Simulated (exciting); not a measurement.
The F K edge of atom 2 in CaF2 (Fluorite), space group Fm-3m, with 4 Ca at 2.37 Å (tetrahedral, site symmetry -43m), was computed at 2 levels: exchange and screened direct term (singlet BSE) and independent particles. Common settings: exciting, all-electron LAPW+lo, PBE, 3×3×3 shifted k points, 20 conduction bands, |G+q| up to 3 bohr⁻¹, full RPA screening with nempty = 43, Lorentzian half width 0.45 eV.

Energy from the Kohn–Sham onset, core level to the lowest empty state found on the meshes used; all runs on one relative scale:

```
E (eV)  run 1  run 2
  -5.5   0.02   0.06
  -5.0   0.02   0.08
  -4.5   0.02   0.10
  -4.0   0.03   0.13
  -3.5   0.03   0.19
  -3.0   0.03   0.31
  -2.5   0.04   0.59
  -2.0   0.05   1.46
  -1.5   0.06   2.94
  -1.0   0.08   1.53
  -0.5   0.11   1.24
   0.0   0.18   2.02
   0.5   0.35   2.48
   1.0   0.76   1.32
   1.5   0.92   0.88
   2.0   0.76   0.69
   2.5   0.85   0.64
   3.0   1.13   0.66
   3.5   1.66   0.71
   4.0   1.51   0.74
   4.5   0.88   1.04
   5.0   0.67   1.34
   5.5   0.55   0.97
   6.0   0.49   0.86
   6.5   0.65   0.80
   7.0   0.84   0.72
   7.5   0.96   0.76
   8.0   0.98   1.01
   8.5   0.89   0.84
   9.0   0.82   0.58
   9.5   0.99   0.49
  10.0   1.33   0.52
  10.5   1.15   0.53
  11.0   0.95   0.45
  11.5   0.84   0.50
  12.0   0.87   0.55
  12.5   0.72   0.65
  13.0   0.63   0.62
  13.5   0.67   0.51
  14.0   0.68   0.52
  14.5   0.74   0.54
  15.0   0.73   0.57
  15.5   0.71   0.48
  16.0   0.73   0.49
  16.5   0.85   0.46
  17.0   0.86   0.39
  17.5   0.89   0.35
  18.0   1.04   0.33
  18.5   0.89   0.31
  19.0   0.72   0.26
  19.5   0.71   0.20
  20.0   0.65   0.19
  20.5   0.52   0.19
  21.0   0.41   0.18
  21.5   0.36   0.15
  22.0   0.33   0.18
```

Q: Which run is which, and why?

Run 1: independent particles; highest local maximum in the window at 3.7 eV. Run 2: exchange and screened direct term (singlet BSE); highest local maximum in the window at -1.5 eV. The attractive direct term pulls weight down: the curves pass 0.44 at 0.7 and -2.7 eV in the order of the runs. Fine structure above the first lines is partly noise of the 27-point mesh.

Measured cost of this study's runs, whether or not they are used above (exciting, PBE, LAPW, CaF2, 3 atoms), all on 1 thread of Intel Xeon at 2.80GHz (Skylake/Cascade Lake), shared host:

| run | k-mesh | empty bands | runs | wall time |
| --- | --- | --- | --- | --- |
| SCF | 5×5×5 | – | 2 | 32 to 33 s each |
| core-level BSE | 3×3×3 | 20 | 1 | 9.6 min |
| independent-particle core spectrum, from stored matrix elements | 3×3×3 | 20 | 1 | 3 s |

Each time is that of one step. Some steps read the files of earlier runs, which need not all be listed here.

[Banner, clock and machine lines of the logs are left out without a mark of their own.]

[Logs are printed without paths, hosts, clocks, repeated set-up lines and the standing remarks that a program may print on its own settings, such as how far it seeks lower states.]

[Hosts, paths, dates, database ids (printed as entryN), source tags and the programs' standing remarks are cut or masked in the printed files.]
